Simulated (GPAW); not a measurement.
Two runs for the S K edge of atom 1 in SiS2 (I-42d). Run A: GPAW, LDA, full core hole (charged cell), 6-atom cell with 5.4 Å between holes, 5×5×5 k points, dipole transitions, Gaussian full width 0.9 eV up to 4 eV, rising linearly to 3.5 eV at 25 eV. Run B differs in one choice.

Energy from the lowest empty level; intensity scaled to a mean of 1 over the first 20 eV:

```
E (eV)     A     B
  -2.0  0.00  0.00
  -1.5  0.00  0.00
  -1.0  0.00  0.01
  -0.5  0.10  0.26
   0.0  0.99  1.78
   0.5  2.55  3.12
   1.0  2.25  1.77
   1.5  1.28  0.93
   2.0  1.01  1.04
   2.5  1.09  1.19
   3.0  1.11  1.08
   3.5  0.88  0.84
   4.0  0.82  0.89
   4.5  0.86  0.83
   5.0  0.95  0.80
   5.5  0.99  0.93
   6.0  1.03  1.04
   6.5  1.09  1.11
   7.0  1.13  1.12
   7.5  1.08  1.05
   8.0  0.96  0.91
   8.5  0.83  0.80
   9.0  0.76  0.75
   9.5  0.75  0.75
  10.0  0.76  0.76
  10.5  0.77  0.78
  11.0  0.78  0.80
  11.5  0.82  0.84
  12.0  0.86  0.85
  12.5  0.89  0.84
  13.0  0.88  0.83
  13.5  0.87  0.84
  14.0  0.86  0.85
  14.5  0.87  0.88
  15.0  0.88  0.90
  15.5  0.90  0.93
  16.0  0.92  0.94
  16.5  0.93  0.95
  17.0  0.93  0.95
  17.5  0.93  0.94
  18.0  0.92  0.94
  18.5  0.91  0.93
  19.0  0.91  0.92
  19.5  0.90  0.90
  20.0  0.88  0.87
  20.5  0.86  0.85
  21.0  0.84  0.82
  21.5  0.82  0.80
  22.0  0.80  0.78
  22.5  0.78  0.76
  23.0  0.77  0.75
  23.5  0.75  0.75
  24.0  0.74  0.74
  24.5  0.73  0.73
  25.0  0.73  0.73
  25.5  0.72  0.73
  26.0  0.72  0.73
  26.5  0.72  0.73
  27.0  0.71  0.73
  27.5  0.71  0.72
  28.0  0.71  0.72
  28.5  0.71  0.73
  29.0  0.71  0.73
  29.5  0.70  0.74
  30.0  0.71  0.75
```

Question: What was changed?
a) the size of the supercell
b) the broadening
c) the volume of the cell
d) the k mesh of the spectrum

(c): run B changes the volume scale from 1 to 1.09. Against the first run the r.m.s. difference is 17 %. A shift of -0.2 eV leaves 7 %. The highest intensity below 16 eV goes from 0.7 eV (2.70) to 0.5 eV (3.12). Other settings could leave a like mark; this is the one that was changed.

Measured cost of the runs behind these results (GPAW, LDA, SiS2, 6 atoms, cutoff 430 eV), all on 2 MPI ranks of Arm Neoverse V1, shared host:

| run | k-mesh | spectrum's k-mesh | empty bands | core hole | wall time |
| --- | --- | --- | --- | --- | --- |
| SCF | 5×5×5 | – | – | – | 40 s |
| core-level spectrum | 4×4×4 | 5×5×5 | 79 | FCH | 3.5 min |
| core-level spectrum | 4×4×4 | 5×5×5 | 86 | FCH | 4.1 min |

[Banner, clock and machine lines of the logs are left out without a mark of their own.]

[Logs are printed without paths, hosts, clocks, repeated set-up lines and the standing remarks that a program may print on its own settings, such as how far it seeks lower states.]

[Hosts, paths, dates, database ids (printed as entryN), source tags and the programs' standing remarks are cut or masked in the printed files.]

[Lists of maxima count a maximum above −3 eV only where it reaches 4 % of the highest in the window and stands out from its surroundings by 2 % of it (1.5 % where it reaches 55 %); shoulders and weaker maxima are passed over, and of the rest the first, up to two pre-edge ones and the few strongest are named.]
